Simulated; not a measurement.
# Direct or indirect: TlCl (Pm-3m)

```cif
data_structure
_symmetry_space_group_name_H-M 'P 1'
_symmetry_Int_Tables_number 1
_cell_length_a 3.8340
_cell_length_b 3.8340
_cell_length_c 3.8340
_cell_angle_alpha 90.000
_cell_angle_beta 90.000
_cell_angle_gamma 90.000
_cell_volume 56.36
loop_
_atom_site_label
_atom_site_type_symbol
_atom_site_fract_x
_atom_site_fract_y
_atom_site_fract_z
_atom_site_occupancy
Tl1 Tl 0.00000 0.00000 0.00000 1
Cl1 Cl 0.50000 0.50000 0.50000 1
```

Method: PBE, independent particles, without spin-orbit coupling, line width 0.15 eV (Gaussian). The band structure gives a fundamental gap of 2.07 eV. The spectrum of vertical transitions near the edge:

| E (eV) | Im ε, E ∥ xyz |
| --- | --- |
| 1.62 | 0.00 |
| 1.74 | 0.00 |
| 1.86 | 0.01 |
| 1.98 | 0.07 |
| 2.10 | 0.27 |
| 2.22 | 0.55 |
| 2.34 | 0.74 |
| 2.46 | 0.85 |
| 2.58 | 0.94 |
| 2.70 | 1.02 |
| 2.82 | 1.09 |
| 2.94 | 1.17 |
| 3.06 | 1.31 |
| 3.18 | 1.62 |
| 3.30 | 2.07 |

(1) Is the gap direct or indirect, and about where do vertical transitions set in?

Results:

(1) Direct: the band path has its least direct gap at the fundamental one, 2.07 eV, and the curves rise from there. Lines are broadened by 0.15 eV, which spreads the edge.

Measured cost of the runs behind these results (PBE, TlCl, 2 atoms, k-mesh 6×6×6, cutoff 420 eV), all on 4 threads of Intel Xeon Platinum 8488C (Sapphire Rapids), shared host:

| run | dense mesh | wall time |
| --- | --- | --- |
| SCF and bands | – | 1.7 s |
| SCF and optical response | 8×8×8 | 4.5 s |

[Logs are printed without paths, hosts, clocks, repeated set-up lines and the standing remarks that a program may print on its own settings, such as how far it seeks lower states.]
